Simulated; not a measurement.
## EuAl4: which magnetic order is lowest

Aim: find out whether EuAl4 carries moments, and which collinear order costs least.

Program: an electronic-structure code. Level of theory: PBE with U = 6 eV on Eu f; plane-wave spin-polarised DFT, collinear, default PAW files, self-consistent single point. Results are calculated unless marked as measured.

The experiments to compare with:

“Charge density wave behavior and order-disorder in the antiferromagnetic metallic series Eu(Ga1-xAlx)4” (2018, arxiv:1804.02076) reports for EuAl4, tetragonal BaAl4-type, by magnetisation isotherms up to 7 T (self-flux grown single crystal, 1.8 K): moment (saturation moment per Eu2+) 7 μB [field-saturated moment, rounded value stated collectively for all compounds except x = 0 …].

### Step 1. The structure

The structure is tetragonal, space group I4/mmm (No. 139). Conventional cell: a = 4.336 Å, b = 4.336 Å, c = 11.192 Å, α = 90.00°, β = 90.00°, γ = 90.00°. Eu has 16 Al at 3.32 to 3.54 Å nearest. Al has 8 Al at 2.65 to 3.07 Å and 4 Eu at 3.54 Å nearest. Nearest to Al lie 5 Al at 2.56 to 2.65 Å and 4 Eu at 3.32 Å. Farther neighbours are not listed.

### Step 2. Order 1, typed as ferro +

The first start has every moment pointing the same way.

input.yaml

```yaml
crystal:
  lattice:
    - [-2.16793605, 2.16793605, 5.59596076]
    - [2.16793605, -2.16793605, 5.59596076]
    - [2.16793605, 2.16793605, -5.59596076]
  atoms:
    - { symbol: Eu, position: [0.0, 0.0, 0.0], spin: 7.0 }
    - { symbol: Al, position: [0.75, 0.25, 0.5] }
    - { symbol: Al, position: [0.25, 0.75, 0.5] }
    - { symbol: Al, position: [0.61421814, 0.61421814, 0.0] }
    - { symbol: Al, position: [0.38578186, 0.38578186, 0.0] }
magnetization:
  spin_polarized: true
kpoints:
  mp_grid: { grid: [14, 14, 14] }
hamiltonian:
  xc: pbe
  hubbard: { sites: [{ species: Eu, l: f, u_eff: 6.0 }] }
scf:
  occupations: { method: fermi_dirac, width: 0.15 }
  lower_state_search: "off"
checkpoint:
  write: ground.run
  compress: false
  write_wavefunctions: false
  write_every: 100000
```

Command:

```bash
$ dft run input.yaml --threads 4 --pin off --max-ram 8192MiB --backend cpu --events-out ev --progress --plain --runs-dir out
```

Numbers of over 12 decimals in the logs are rounded to 6 here.

What it wrote:

```text
basis.fft_grid_basis auto: the FFT boxes are laid along the combinations [[1, 0, 1], [0, 1, 1], [0, 0, 1]] of the cell's own vectors, 4.336, 4.336 and 6.381 Å long. The dense box has 30×30×45 points. Along the cell's own vectors, as sized, it would have 45×45×45, 2.25 times as many. Of the 16 symmetry operations that the crystal satisfies within crystal.symmetry.tolerance (time reversal apart; of a slab, those that k [...]
Eu: projections on atomic orbitals take those of the free atom [Kr 4d10] 4f7 5s2 5p6 5d0 6s2, of charge +0.00 (hamiltonian.pseudopotentials.projection_atoms); the dataset's partial waves leave at most 1.0e-3 of an orbital's norm unspanned inside its sphere
Al: projections on atomic orbitals take those of the free atom [Ne] 3s2 3p1, of charge +0.00 (hamiltonian.pseudopotentials.projection_atoms); the dataset's partial waves leave at most 3.3e-8 of an orbital's norm unspanned inside its sphere
band count auto-derived: 24, from the close of a first SCF at 23 (N_el = 29.0; filled up to band 15; 23 by the electrons, moments and atoms)
Engine: dft, aarch64-unknown-linux-gnu
Pseudopotentials: kind: paw
Pseudopotential: Eu, paw, valence charge 17, recommended cutoff 420 eV (normal), Eu.paw
Pseudopotential: Al, paw, valence charge 3, recommended cutoff 420 eV (normal), Al.paw
Functional definition: PBE
  parameter kappa = 0.804
  parameter beta = 0.066725
  exchange = pbe_x(kappa = kappa, mu = beta*pi^2/3)
  correlation = pbe_c(beta = beta)
Crystal: 5 atoms, lattice volume = 105.203 Å³
Basis set: ecut = 420 eV, 2059 PW (Γ), FFT grids on a1+a3, a2+a3, a3
Bands: 23, of which v1, the nominal top of the filled ones, is band 15 counted from 1 (14 counted from 0)
Symmetry: 16 space group operations
Space group: I4/mmm (ITA 139), of the structure as read, at distance tolerance 4.7e-5 Å
Magnetic group: BNS 139.531 (UNI 1191), of the structure as read, at distance tolerance 4.7e-5 Å
k-points: 244 of 2744
Non-local potential: Eu, projectors of the file, l = 0: 3, l = 1: 2, l = 2: 2, l = 3: 3
Non-local potential: Al, projectors of the file, l = 0: 2, l = 1: 2, l = 2: 1
PAW form: soft (Blöchl's): semilocal exchange-correlation on the pseudo side does not see the compensation charge
PAW one-centre angular grid: Eu, 590 points (default); XC on 64 Gauss nodes
PAW one-centre angular grid: Al, 110 points (default); XC on 64 Gauss nodes
Initial density: superposition of atomic densities (chi_scale 0.1, normalization cell)
Starting moments: Σ|m| = 7 μB on 1 of 5 sites
Initial wavefunctions: pseudopotential atomic-orbital guess
Functional: x = pbe(κ = 0.804, μ = 0.219515), c = pbe(β = 0.066725)
SCF iter   1: F=—  HF=-10915.682618 eV  |F-HF|=—  |Δ(HF+E_count)|=         —  Δρ=1.96e-1 (↑1.96e-1 ↓1.52e-1)  dr2=2.47e0  dr2_m=2.90e1  M=7.352 μB ∫|m|=7.577 μB  β_m=1.00  ethr=3.10e-3  ⟨swp⟩=6.5  Hψ=60231  notcnv=0
preconditioner: auto → Kerker (q_TF=auto, 2.201 Å⁻¹)  [metal: Δε(μ)=0.007 eV  Ē_g=8.645 eV  σ=0.150 eV  W_gap=0.01  n_scr=14 (ndim 8)  ℏωp=17.7 eV  f_vac=0.000  D(μ)=1.69/eV (n_scr^D=10)]
spin=Collinear: Kerker preconditioning applied to the charge; magnetization (m = ρ↑ − ρ↓) channel mixes plain (no charge-response kernel on spin).
SCF iter   2: F=—  HF=-10909.084647 eV  |F-HF|=—  |Δ(HF+E_count)|=    6.60e0  Δρ=3.21e-2 (↑3.21e-2 ↓1.66e-2)  dr2=6.09e-1  dr2_m=4.67e-1  M=7.134 μB ∫|m|=7.392 μB  β_m=1.00  ethr=3.10e-3  ⟨swp⟩=3.4  Hψ=31799  notcnv=0  defer=522
SCF iter   3: F=—  HF=-10911.798495 eV  |F-HF|=—  |Δ(HF+E_count)|=    2.71e0  Δρ=7.90e-3 (↑7.90e-3 ↓5.73e-3)  dr2=1.51e-1  dr2_m=6.30e-3  M=7.077 μB ∫|m|=7.310 μB  β_m=1.00  ethr=2.10e-3  ⟨swp⟩=3.7  Hψ=26757  notcnv=0  defer=488
SCF iter   4: F=—  HF=-10914.378894 eV  |F-HF|=—  |Δ(HF+E_count)|=    2.58e0  Δρ=6.36e-3 (↑6.36e-3 ↓2.19e-3)  dr2=2.17e-2  dr2_m=1.42e-2  M=7.059 μB ∫|m|=7.276 μB  β_m=0.30  ethr=5.22e-4  ⟨swp⟩=2.7  Hψ=23738  notcnv=0  defer=452
SCF iter   5: F=—  HF=-10916.241331 eV  |F-HF|=—  |Δ(HF+E_count)|=    1.86e0  Δρ=4.27e-3 (↑9.93e-4 ↓4.27e-3)  dr2=9.46e-3  dr2_m=6.25e-3  M=7.070 μB ∫|m|=7.282 μB  β_m=1.00  ethr=7.49e-5  ⟨swp⟩=2.2  Hψ=23993  notcnv=0  defer=425
SCF iter   6: F=—  HF=-10916.943857 eV  |F-HF|=—  |Δ(HF+E_count)|=   7.03e-1  Δρ=3.45e-3 (↑3.45e-3 ↓1.54e-3)  dr2=4.67e-3  dr2_m=5.43e-3  M=7.061 μB ∫|m|=7.264 μB  β_m=0.30  ethr=3.26e-5  ⟨swp⟩=2.4  Hψ=21222  notcnv=0  defer=423
SCF iter   7: F=—  HF=-10917.325555 eV  |F-HF|=—  |Δ(HF+E_count)|=   3.82e-1  Δρ=2.62e-3 (↑2.62e-3 ↓1.50e-3)  dr2=1.89e-3  dr2_m=4.03e-3  M=7.062 μB ∫|m|=7.264 μB  β_m=0.30  ethr=1.61e-5  ⟨swp⟩=2.1  Hψ=20583  notcnv=0  defer=414
SCF iter   8: F=—  HF=-10917.485425 eV  |F-HF|=—  |Δ(HF+E_count)|=   1.60e-1  Δρ=1.77e-3 (↑1.16e-3 ↓1.77e-3)  dr2=4.67e-3  dr2_m=7.61e-4  M=7.070 μB ∫|m|=7.272 μB  β_m=1.00  ethr=6.50e-6  ⟨swp⟩=2.0  Hψ=20412  notcnv=0  defer=408
SCF iter   9: F=—  HF=-10917.565603 eV  |F-HF|=—  |Δ(HF+E_count)|=   8.02e-2  Δρ=4.93e-4 (↑2.68e-4 ↓4.93e-4)  dr2=1.33e-4  dr2_m=1.13e-4  M=7.067 μB ∫|m|=7.268 μB  β_m=1.00  ethr=6.50e-6  ⟨swp⟩=2.0  Hψ=20167  notcnv=0  defer=406
SCF iter  10: F=—  HF=-10917.598829 eV  |F-HF|=—  |Δ(HF+E_count)|=   3.32e-2  Δρ=2.29e-4 (↑1.84e-4 ↓2.29e-4)  dr2=7.92e-6  dr2_m=3.96e-5  M=7.068 μB ∫|m|=7.269 μB  β_m=0.30  ethr=4.57e-7  ⟨swp⟩=2.0  Hψ=20459  notcnv=0  defer=400
Mixer restart at iter 10: flushing history
spin-set hold released at iteration 10 (site moments contracting): the magnetisation degrees of freedom join the quasi-Newton model from the next iteration; the mixer history was flushed
SCF iter  11: F=—  HF=-10917.613829 eV  |F-HF|=—  |Δ(HF+E_count)|=   1.50e-2  Δρ=2.91e-4 (↑1.77e-4 ↓2.91e-4)  dr2=2.35e-5  dr2_m=5.01e-5  M=7.068 μB ∫|m|=7.269 μB  β_m=0.65  ethr=2.73e-8  ⟨swp⟩=3.0  Hψ=22052  notcnv=0  defer=399
SCF iter  12: F=—  HF=-10917.629077 eV  |F-HF|=—  |Δ(HF+E_count)|=   1.52e-2  Δρ=5.21e-4 (↑5.21e-4 ↓1.45e-4)  dr2=1.24e-4  dr2_m=1.06e-4  M=7.067 μB ∫|m|=7.267 μB  β_m=0.60  ethr=2.73e-8  ⟨swp⟩=3.0  Hψ=26493  notcnv=0  defer=399
SCF iter  13: F=—  HF=-10917.629026 eV  |F-HF|=—  |Δ(HF+E_count)|=   5.12e-5  Δρ=1.12e-4 (↑8.73e-5 ↓1.12e-4)  dr2=1.09e-6  dr2_m=9.53e-6  M=7.068 μB ∫|m|=7.268 μB  β_m=0.71  ethr=2.73e-8  ⟨swp⟩=2.1  Hψ=19071  notcnv=0  defer=395
SCF iter  14: F=—  HF=-10917.629039 eV  |F-HF|=—  |Δ(HF+E_count)|=   1.34e-5  Δρ=5.97e-5 (↑5.97e-5 ↓2.74e-5)  dr2=1.02e-6  dr2_m=1.80e-6  M=7.068 μB ∫|m|=7.268 μB  β_m=0.86  ethr=3.76e-9  ⟨swp⟩=2.0  Hψ=18206  notcnv=0  defer=395
SCF iter  15: F=-10917.629040 eV  HF=-10917.629040 eV  |F-HF|=1.28e-8  |Δ(HF+E_count)|=   4.73e-7  Δρ=9.68e-6 (↑9.68e-6 ↓5.26e-6)  dr2=2.66e-8  dr2_m=5.24e-8  M=7.068 μB ∫|m|=7.269 μB  ethr=3.45e-10  ⟨swp⟩=8.9  Hψ=54839  notcnv=0
SCF 1, on 23 bands, converged in 15 iterations: F = -10917.629040 eV; the run's SCF on all bands comes behind
  greatest PAW one-centre occupation: 1.000 electrons in one spin orbital (limit 2), on the Eu atom at site 0 (counted from 0), in its partial waves of l = 0
The result of the SCF on 23 bands, without forces or a stress, told ahead of the SCF on all bands, whose result is the run's:
SCF converged after 15 iterations
Magnetization: 7.0683 μB (18.0342 up, 10.9658 down)
Absolute magnetization: 7.2694 μB (∫|ρ↑−ρ↓|, with the PAW one-centre terms)
Spin contamination: 0.1044 ħ² per cell (⟨S²⟩ above its minimum at these occupations)
Per-site moments (μB) at R_I (Å): [(6.930718, 1.370220), (-0.017402, 1.092098), (-0.017402, 1.092098), (-0.011068, 1.054614), (-0.011068, 1.054614)]
Free energy (F): -10917.629040 eV
Harris-Foulkes:  -10917.629040 eV  (|F-HF|=1.28e-8)
Internal energy: -10917.510807 eV  (E = F + TS)
E sigma→0 (E₀):  -10917.569924 eV
Entropy (-TS):   -0.118232 eV (-23.646 meV/atom)
Fermi energy:    8.464217 eV
--- Per-component energies (eV) ---
  E_band       = -12.746060
  E_kinetic    = 441.501979
  E_local      = -2480.238270  (includes V_loc(G=0)·N_el)
  E_nonlocal   = 519.820888
  E_hartree    = 1042.114100
  E_xc         = -335.058053
  E_vxc        = -317.262377  (∫ρ·V_xc dr)
  E_hubbard    = 0.182723  (on-site DFT+U / exact-exchange correction)
  E_vhub       = -20.508653  (the Hubbard potential's part of the band-sum identity)
  E_paw        = -8260.224569  (= ΣΔE_a)
  E_vpaw       = -240.297400  (= ΣTr[D̂ρ^β])
  E_aug_tail   = -0.000009  (compensation charges beyond the density's cutoff)
  E_ewald      = -1845.609596
  E_smearing   = -0.118232  (= −TS)
  E_closure    = -0.000000  (closes the sum)
  Σ components = -10917.629040   (vs F -10917.629040, Δ=0.00e0)
--- Band table (eV; the first three rows and the last of 488) ---
  k-point 0 ↑: bands = [... 11 lower, 6.1463, 6.2333, 6.2333, 6.2580, 6.2756, 7.6678, 7.7528, 9.0095, ... 4 higher]
  k-point 1 ↑: bands = [... 11 lower, 6.2166, 6.2308, 6.2347, 6.2732, 6.2899, 7.5065, 8.2218, 8.5830, ... 4 higher]
  k-point 2 ↑: bands = [... 11 lower, 6.2233, 6.2384, 6.2418, 6.2744, 6.2963, 7.0901, 7.6646, 9.3390, ... 4 higher]
  k-point 243 ↓: bands = [... 11 lower, 9.4991, 9.4991, 10.2167, 10.6252, 11.4688, 11.9931, 11.9931, 12.2874, ... 4 higher]
Bands: 24, of which v1, the nominal top of the filled ones, is band 15 counted from 1 (14 counted from 0)
Initial density: handed on by an earlier stage of this run
Starting moments: Σ|m| = 7 μB on 1 of 5 sites; this step starts from the density that it was given
iter 1 solved again at ethr=2.08e-7 eV; its pass at ethr=3.10e-3 eV (dr2=6.04e-5 eV) is discarded
SCF iter   1: F=—  HF=-10917.629040 eV  |F-HF|=—  |Δ(HF+E_count)|=         —  Δρ=9.79e-6 (↑9.79e-6 ↓5.11e-6)  dr2=2.90e-8  dr2_m=5.21e-8  M=7.068 μB ∫|m|=7.269 μB  β_m=0.30  ethr=2.08e-7  ⟨swp⟩=3.6  Hψ=103376  notcnv=0
eigensolver tolerance schedule: the retry pair's looser diagonalisation over-reported the residual by 2081.67 of it (diagonalisation noise at 0.16 of the residual, at the tolerance the schedule requests for it); recorded, not acted on — ethr = c·dr2/N_el stays at c = 1.0e-1
preconditioner: auto → Kerker (q_TF=auto, 2.201 Å⁻¹)  [metal: Δε(μ)=0.014 eV  Ē_g=8.751 eV  σ=0.150 eV  W_gap=0.02  n_scr=14 (ndim 8)  ℏωp=17.7 eV  f_vac=0.000  D(μ)=1.56/eV (n_scr^D=10)]
spin=Collinear: Kerker preconditioning applied to the charge; magnetization (m = ρ↑ − ρ↓) channel mixes plain (no charge-response kernel on spin).
SCF iter   2: F=-10917.629040 eV  HF=-10917.629040 eV  |F-HF|=1.24e-8  |Δ(HF+E_count)|=   1.25e-7  Δρ=4.47e-6 (↑4.47e-6 ↓4.07e-6)  dr2=2.63e-9  dr2_m=1.72e-8  M=7.068 μB ∫|m|=7.269 μB  ethr=1.00e-10  ⟨swp⟩=8.5  Hψ=48492  notcnv=0
SCF 2 converged in 2 iterations: F = -10917.629040 eV  dr2 = 2.63e-9
SCF converged after 17 iterations (15 of them on 23 bands)
Magnetization: 7.0683 μB (18.0342 up, 10.9658 down)
Absolute magnetization: 7.2695 μB (∫|ρ↑−ρ↓|, with the PAW one-centre terms)
Spin contamination: 0.1044 ħ² per cell (⟨S²⟩ above its minimum at these occupations)
Per-site moments (μB) at R_I (Å): [(6.930739, 1.370220), (-0.017403, 1.092098), (-0.017403, 1.092098), (-0.011070, 1.054614), (-0.011070, 1.054614)]
Free energy (F): -10917.629040 eV
Harris-Foulkes:  -10917.629040 eV  (|F-HF|=1.24e-8)
Internal energy: -10917.510807 eV  (E = F + TS)
E sigma→0 (E₀):  -10917.569924 eV
Entropy (-TS):   -0.118232 eV (-23.646 meV/atom)
Fermi energy:    8.464211 eV
--- Per-component energies (eV) ---
  E_band       = -12.748250
  E_kinetic    = 441.502009
  E_local      = -2480.246147  (includes V_loc(G=0)·N_el)
  E_nonlocal   = 519.822791
  E_hartree    = 1042.120375
  E_xc         = -335.057966
  E_vxc        = -317.262247  (∫ρ·V_xc dr)
  E_hubbard    = 0.182696  (on-site DFT+U / exact-exchange correction)
  E_vhub       = -20.508670  (the Hubbard potential's part of the band-sum identity)
  E_paw        = -8260.224961  (= ΣΔE_a)
  E_vpaw       = -240.298494  (= ΣTr[D̂ρ^β])
  E_aug_tail   = -0.000009  (compensation charges beyond the density's cutoff)
  E_ewald      = -1845.609596
  E_smearing   = -0.118232  (= −TS)
  E_closure    = -0.000000  (closes the sum)
  Σ components = -10917.629040   (vs F -10917.629040, Δ=0.00e0)
--- Band table (eV; the first three rows and the last of 488) ---
  k-point 0 ↑: bands = [... 11 lower, 6.1461, 6.2331, 6.2331, 6.2578, 6.2754, 7.6677, 7.7528, 9.0095, ... 5 higher]
  k-point 1 ↑: bands = [... 11 lower, 6.2164, 6.2306, 6.2345, 6.2729, 6.2897, 7.5065, 8.2218, 8.5829, ... 5 higher]
  k-point 2 ↑: bands = [... 11 lower, 6.2231, 6.2382, 6.2415, 6.2742, 6.2961, 7.0901, 7.6646, 9.3390, ... 5 higher]
  k-point 243 ↓: bands = [... 11 lower, 9.4992, 9.4992, 10.2167, 10.6252, 11.4688, 11.9931, 11.9931, 12.2874, ... 5 higher]
Occupation matrices written to <dir>
```

It took 38 s on 4 threads of Arm Neoverse V2, shared host; peak memory 1.3 GiB.

Reading the cycles: dr2 is the Hartree energy of the density residual (eV), the measure of convergence; HF is the Harris–Foulkes estimate of the energy, which meets the free energy F at convergence.

Site moment by atom:

```csv
atom,site moment (μB)
Eu1,6.93
Al2,-0.02
Al3,-0.02
Al4,-0.01
Al5,-0.01
```

The run ends ferromagnetic, with moments up to 6.93 μB.

### Step 3. Order 2, typed as antiferro q=(0,1/2,0) +−

Wavevectors q are in fractions of the reciprocal vectors of the first cell as typed.

Opposed moments come next; the k mesh has the same density, so that energies compare.

This order needs a doubled cell of 10 atoms.

input.yaml, the sections that differ from step 2:

```yaml
crystal:
  lattice:
    - [-2.16793605, 2.16793605, 5.59596076]
    - [4.3358721, -4.3358721, 11.19192152]
    - [2.16793605, 2.16793605, -5.59596076]
  atoms:
    - { symbol: Eu, position: [0.0, 0.0, 0.0], spin: 7.0 }
    - { symbol: Eu, position: [0.0, 0.5, 0.0], spin: -7.0 }
    - { symbol: Al, position: [0.75, 0.125, 0.5] }
    - { symbol: Al, position: [0.75, 0.625, 0.5] }
    - { symbol: Al, position: [0.25, 0.375, 0.5] }
    - { symbol: Al, position: [0.25, 0.875, 0.5] }
    - { symbol: Al, position: [0.61421814, 0.30710907, 0.0] }
    - { symbol: Al, position: [0.61421814, 0.80710907, 0.0] }
    - { symbol: Al, position: [0.38578186, 0.19289093, 0.0] }
    - { symbol: Al, position: [0.38578186, 0.69289093, 0.0] }
kpoints:
  mp_grid: { grid: [14, 7, 14] }
# magnetization, hamiltonian, scf, checkpoint: as in step 2
```

What it wrote:

```text
[...]
Crystal: 10 atoms, lattice volume = 210.406 Å³
Basis set: ecut = 420 eV, 4115 PW (Γ), FFT grids on a1+a3, a2+2a3, a3
Bands: 46, of which v1, the nominal top of the filled ones, is band 29 counted from 1 (28 counted from 0)
Symmetry: 4 space group operations
[...]
k-points: 372 of 1372
[...]
Starting moments: Σ|m| = 14 μB on 2 of 10 sites
Starting magnetic order: antiferromagnet; a translation exchanges its spin sublattices: spin-degenerate at every k-point
[...]
SCF iter   1: F=—  HF=-21831.407369 eV  |F-HF|=—  |Δ(HF+E_count)|=         —  Δρ=1.75e-1 (↑1.75e-1 ↓1.75e-1)  dr2=4.98e0  dr2_m=5.81e1  M=0.000 μB ∫|m|=15.065 μB  β_m=1.00  ethr=3.10e-3  ⟨swp⟩=8.2  Hψ=93500  notcnv=0
[...]
SCF iter  15: F=-21835.251893 eV  HF=-21835.251893 eV  |F-HF|=2.01e-8  |Δ(HF+E_count)|=   7.99e-7  Δρ=5.91e-6 (↑5.91e-6 ↓5.91e-6)  dr2=3.42e-8  dr2_m=6.03e-8  M=0.000 μB ∫|m|=14.411 μB  ethr=1.72e-10  ⟨swp⟩=18.5  Hψ=123716  notcnv=0
SCF 1, on 46 bands, converged in 15 iterations: F = -21835.251893 eV; the run's SCF on all bands comes behind
[...]
SCF converged after 15 iterations
Magnetization: 0.0000 μB (29.0000 up, 29.0000 down)
Absolute magnetization: 14.4142 μB (∫|ρ↑−ρ↓|, with the PAW one-centre terms)
[...]
Per-site moments (μB) at R_I (Å): [(6.928019, 1.370220), (-6.928019, 1.370220), (-0.00306359, 1.092098), (0.00306359, 1.092098), (0.00306359, 1.092098), (-0.00306359, 1.092098), (-0.000658172, 1.054614), (0.000658172, 1.054614), (0.000658172, 1.054614), (-0.000658172, 1.054614)]
Free energy (F): -21835.251893 eV
[...]
Internal energy: -21835.015748 eV  (E = F + TS)
E sigma→0 (E₀):  -21835.133820 eV
Entropy (-TS):   -0.236145 eV (-23.615 meV/atom)
Fermi energy:    8.464718 eV
[...]
--- Band table (eV; the first three rows and the last of 744) ---
  k-point 0 ↑: bands = [... 25 lower, 7.4898, 7.8634, 7.9039, 8.1661, 8.1920, 9.0870, 9.0961, 9.1108, ... 13 higher]
  k-point 1 ↑: bands = [... 25 lower, 7.5658, 7.6472, 7.7242, 8.1292, 8.5682, 8.5769, 9.3269, 9.5127, ... 13 higher]
  k-point 2 ↑: bands = [... 25 lower, 7.1899, 7.2603, 7.4501, 7.6644, 9.0025, 9.2846, 9.8590, 9.9312, ... 13 higher]
  k-point 371 ↓: bands = [... 25 lower, 7.5903, 7.8478, 7.9732, 8.0737, 8.9978, 9.2976, 9.3669, 9.8151, ... 13 higher]
Bands: 47, of which v1, the nominal top of the filled ones, is band 29 counted from 1 (28 counted from 0)
[...]
SCF iter   3: F=-21835.251893 eV  HF=-21835.251893 eV  |F-HF|=4.48e-9  |Δ(HF+E_count)|=   1.23e-8  Δρ=1.77e-6 (↑1.77e-6 ↓1.77e-6)  dr2=1.78e-9  dr2_m=5.83e-9  M=0.000 μB ∫|m|=14.411 μB  ethr=6.97e-12  ⟨swp⟩=1.2  Hψ=49844  notcnv=0
SCF 2 converged in 3 iterations: F = -21835.251893 eV  dr2 = 1.78e-9
SCF converged after 18 iterations (15 of them on 46 bands)
Magnetization: 0.0000 μB (29.0000 up, 29.0000 down)
Absolute magnetization: 14.4143 μB (∫|ρ↑−ρ↓|, with the PAW one-centre terms)
[...]
Per-site moments (μB) at R_I (Å): [(6.928041, 1.370220), (-6.928041, 1.370220), (-0.00306389, 1.092098), (0.00306389, 1.092098), (0.00306389, 1.092098), (-0.00306389, 1.092098), (-0.000657938, 1.054614), (0.000657938, 1.054614), (0.000657938, 1.054614), (-0.000657938, 1.054614)]
Free energy (F): -21835.251893 eV
[...]
Internal energy: -21835.015748 eV  (E = F + TS)
E sigma→0 (E₀):  -21835.133820 eV
Entropy (-TS):   -0.236145 eV (-23.615 meV/atom)
Fermi energy:    8.464715 eV
[...]
--- Band table (eV; the first three rows and the last of 744) ---
  k-point 0 ↑: bands = [... 25 lower, 7.4898, 7.8634, 7.9039, 8.1661, 8.1920, 9.0870, 9.0961, 9.1108, ... 14 higher]
  k-point 1 ↑: bands = [... 25 lower, 7.5658, 7.6472, 7.7242, 8.1292, 8.5682, 8.5769, 9.3269, 9.5127, ... 14 higher]
  k-point 2 ↑: bands = [... 25 lower, 7.1899, 7.2603, 7.4501, 7.6644, 9.0025, 9.2846, 9.8590, 9.9312, ... 14 higher]
  k-point 371 ↓: bands = [... 25 lower, 7.5903, 7.8478, 7.9732, 8.0737, 8.9978, 9.2976, 9.3669, 9.8151, ... 14 higher]
Occupation matrices written to <dir>
```

It took 2.2 min on 4 threads; peak memory 5.3 GiB; 8.7 min of CPU time.

Site moment by atom:

```csv
atom,site moment (μB)
Eu1,6.93
Eu2,-6.93
Al3,0.00
Al4,0.00
Al5,0.00
Al6,0.00
Al7,0.00
Al8,0.00
Al9,0.00
Al10,0.00
```

The run ends antiferromagnetic, with moments up to 6.93 μB, 0.619 meV an atom above the first run in free energy.

[end of part 1 of 2]

[Logs and program files are shortened in this print: banners, set-up blocks, solver, clock and traceback lines can be left out without a mark of their own.]

[Logs are printed without paths, hosts, clocks, repeated set-up lines and the standing remarks that a program may print on its own settings, such as how far it seeks lower states.]

[Hosts, paths, dates, database ids (printed as entryN), source tags and the programs' standing remarks are cut or masked in the printed files.]

[Where a cell is said to come from a database of computed structures, the database is the Materials Project.]
